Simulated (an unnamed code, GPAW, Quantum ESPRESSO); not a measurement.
# Monolayer MgCl2: surface electronic structure, part 9 of 9

Aim: the bands that angle-resolved photoemission would see on monolayer MgCl2, and the vacuum level.

unnamed code, Quantum ESPRESSO 7.5 and GPAW 26.7.0; DFT, LDA, plane-wave PAW, default files, scalar-relativistic (the session's first sound run).

So far. Step 2 (The crystal that the slab is cut from): At this lattice the functional leaves a pressure of -3.1 GPa, which narrows the bands against the functional's own equilibrium. Step 4 (Layer-resolved bands, DOS and potential): The largest force component on a free atom is 0.078 eV/Å. The relaxation held a dispersion term that this run leaves out, so the two needn't agree; the term doesn't enter the levels.

**10. GPAW with atomic orbitals (continued)**

Level of this step: DFT, LDA, PAW datasets of GPAW, numerical atomic orbitals (LCAO), scalar-relativistic (GPAW).

Peaks of A(k,E) at the labelled points: for each region the eleven nearest the zero at most, each over 6 % of that point's highest, and the highest may be left out; weight and spread sum the levels within three half widths or 0.3 eV, so near peaks share levels. Peaks of the spectral function, the first 40 of 98 rows:

```
point  weight on  E (eV)  A (1/eV)  weight near the peak  rms spread of levels (eV)
    X      total   -4.21     3.386                     2                          0
    X      total   -3.13     3.712                     2                          0
    X      total   -2.31     6.684                     4                      0.022
    X      total   -1.45     3.627                     2                          0
    X      total   -0.11     3.334                     2                          0
    X      total    5.65     3.245                     2                          0
    X      total    7.53     3.354                     2                          0
    X        top   -4.21     0.804                 0.469                          0
    X        top   -3.13     0.994                  0.53                          0
    X        top   -2.31     1.947                 1.161                      0.021
    X        top   -1.43     1.194                 0.663                          0
    X        top   -0.11     1.448                 0.881                          0
    X        top    5.65     0.598                 0.365                          0
    X        top    7.53     0.718                 0.419                          0
    X     middle   -4.21     0.908                 0.548                          0
    X     middle   -3.13     0.822                 0.467                          0
    X     middle   -2.33      0.79                 0.452                      0.019
    X     middle   -1.43     0.531                 0.302                          0
    X     middle   -0.13     0.074                 0.031                          0
    X     middle    5.65     1.197                 0.742                          0
    X     middle    7.53     1.174                 0.721                          0
    Γ      total   -3.97     2.203                     2                      0.192
    Γ      total   -3.61     2.478                     3                      0.305
    Γ      total   -3.27     2.357                     2                      0.182
    Γ      total   -2.51     2.418                     2                      0.177
    Γ      total   -2.19     2.524                     2                      0.177
    Γ      total   -1.37     5.094                     4                      0.136
    Γ      total   -0.05      3.18                     2                      0.051
    Γ      total    4.69     1.704                     1                          0
    Γ      total    5.57     1.735                     1                          0
    Γ      total    6.79     1.709                     1                          0
    Γ      total    7.89     1.666                     1                          0
    Γ        top   -3.97     0.631                 0.582                      0.192
    Γ        top   -3.61     0.715                 0.864                      0.304
    Γ        top   -3.27     0.662                 0.576                      0.182
    Γ        top   -2.51     0.532                 0.406                      0.177
    Γ        top   -2.19     0.587                 0.406                      0.177
    Γ        top   -1.37     1.709                 1.364                      0.138
    Γ        top   -0.05     1.378                 0.882                      0.051
    Γ        top    4.69     0.315                 0.181                          0
```

From the valence-band maximum. Planar mean, electrostatic potential against z:

z (Å), planar mean, electrostatic potential (eV) and a bar from the least value:
```
      0.0       7.67 ##############################
      0.5       7.67 ##############################
      1.0       7.67 ##############################
      1.5       7.67 ##############################
      2.0       7.67 ##############################
      2.5       7.67 ##############################
      3.0       7.67 ##############################
      3.5       7.67 ##############################
      4.0       7.67 ##############################
      4.5       7.67 ##############################
      5.0       7.67 ##############################
      5.5       7.66 ##############################
      6.0       7.57 ##############################
      6.5       6.94 #############################
      7.0       3.54 ######################
      7.5      -5.04 #####
      8.0      -7.16 #
      8.5      -4.58 ######
      9.0      -5.68 ###
      9.5      -6.15 ###
     10.0      -4.18 ######
     10.5      -7.42 
     11.0      -5.57 ####
     11.5       2.81 ####################
     12.0       6.80 ############################
     12.5       7.54 ##############################
     13.0       7.65 ##############################
     13.5       7.67 ##############################
     14.0       7.67 ##############################
     14.5       7.67 ##############################
     15.0       7.67 ##############################
     15.5       7.67 ##############################
     16.0       7.67 ##############################
     16.5       7.67 ##############################
     17.0       7.67 ##############################
     17.5       7.67 ##############################
     18.0       7.67 ##############################
```

The DOS has structure finer than the step of the table below, so its rows give means over 1 eV, whole bins alone (the curve runs from -16.4 to 7.95 eV). Peaks (eV: height): -14.7: 6.64, -13.3: 13.6, -3.9: 4.94, -2.8: 6.34, -1.4: 12.5, 7.0: 4.90, 7.8: 5.65.

Table of DOS by E, zero at the valence-band maximum; means over each step:

```
E (eV)  DOS (states/eV/cell)
   -15                  3.06
   -14                  1.55
   -13                  3.39
   -12                     0
   -11                     0
   -10                     0
    -9                     0
    -8                     0
    -7                     0
    -6               0.00272
    -5                  2.20
    -4                  4.03
    -3                  4.82
    -2                  6.99
    -1                  4.56
     0                  1.40
     1                     0
     2                     0
     3                     0
     4               0.00295
     5                 0.691
     6                  3.17
     7                  2.49
```

Levels are drawn here with a half width of 0.2 eV, so heights of A(k,E) don't compare between steps with other widths.

**11. Cross-check between programs**

Each program ran the same cell and functional with its own potentials and basis. Levels are from each run's zero of energy. The LCAO run uses a double-zeta polarised basis, which isn't converged: its levels can miss those of plane waves by tenths of an eV or more, filled ones included.

```
                             quantity  unnamed    QE   GPAW  GPAW LCAO
ionisation potential, upper face (eV)    7.52   7.52   7.52       7.67
                      level at X (eV)   -2.20  -2.20  -2.20      -2.30
                      level at X (eV)   -2.16  -2.16  -2.16      -2.30
                      level at X (eV)   -1.36  -1.36  -1.36      -1.44
                      level at X (eV)   -0.15  -0.15  -0.15      -0.12
                      level at Γ (eV)   -1.23  -1.23  -1.23      -1.20
                      level at Γ (eV)   -1.20  -1.20  -1.20      -1.20
                      level at Γ (eV)   -0.19  -0.19  -0.19      -0.10
                      level at Γ (eV)    0.00   0.00   0.00       0.00
                      level at Y (eV)   -1.74  -1.74  -1.74      -1.75
                      level at Y (eV)   -1.72  -1.72  -1.73      -1.71
                      level at Y (eV)   -1.70  -1.70  -1.70      -1.71
                      level at Y (eV)   -1.25  -1.25  -1.25      -1.24
```

**12. What came out**

```
ionisation potential          : 7.52 eV
electron affinity (Kohn–Sham) : 2.93 eV
```

What this shows: The valence top of monolayer MgCl2 lies 7.52 eV below the vacuum and the lowest empty level 2.93 eV. The gap on the path is direct at Γ. The scalar-relativistic gap is 0.67 eV wider than in the crystal as given, the usual direction, since the bands that disperse along the stacking narrow in few sheets; relaxation of the sheet may add to it. At 21.2 eV the valence spectrum has its highest listed peaks within 10.8 eV at 1.5 eV (Cl 3p) and 2.8 eV (Cl 3p). At 1486.7 eV the valence spectrum has its highest listed peaks within 13 eV at 1.5 eV (Cl 3p), 2.9 eV (Cl 3p) and 3.9 eV (Cl 3p), and the deeper Cl 3s line at 13.4 eV is higher still. The shell named is the one with most of the intensity, cross sections included, not always the one with most states there. In the main run, from 1486.7 eV towards hard X-rays the Cl 3s share grows by 31 points, as its cross section falls more slowly with photon energy than those of the shells it gains on. The plane-wave programs agree on the ionisation potential, upper face to 0.01 eV. Over the 12 levels in this table, those of QE differ from the unnamed code's by 0.001 eV on average and 0.002 eV at most, matching each to the nearest level within 0.3 eV. Over the 12 levels in this table, those of GPAW differ from the unnamed code's by 0.001 eV on average and 0.002 eV at most, matching each to the nearest level within 0.3 eV. Over the 12 levels in this table, those of GPAW LCAO differ from the unnamed code's by 0.043 eV on average and 0.138 eV at most, matching each to the nearest level within 0.3 eV. The structure comes from a computed Materials Project entry, not from a measurement. The affinity uses the Kohn–Sham gap, which is too small, so the true affinity is lower and the true ionisation potential usually higher.

Wall times in the study that this comes from, which may hold more runs than are used here (MgCl2, 6 atoms), on shared hosts:

| program | run | level | k-mesh | cutoff | hardware | wall time |
| --- | --- | --- | --- | --- | --- | --- |
| unnamed code | SCF, states at listed k-points, fields at the nuclei and DOS | LDA | 4×8×1 | 420 eV | 4 threads of Intel Xeon 6975P-C (Granite Rapids) | 7.7 s |

Each time is that of one step. Some steps read the files of earlier runs, which need not all be listed here.

[Logs are printed without paths, hosts, clocks, repeated set-up lines and the standing remarks that a program may print on its own settings, such as how far it seeks lower states.]

[Hosts, paths, dates, database ids (printed as entryN), source tags and the programs' standing remarks are cut or masked in the printed files.]

[Maps of the electrostatic potential energy from the unnamed code leave out the sawtooth potential of an applied field or a dipole correction, so their vacuum need not be flat; work functions include it.]
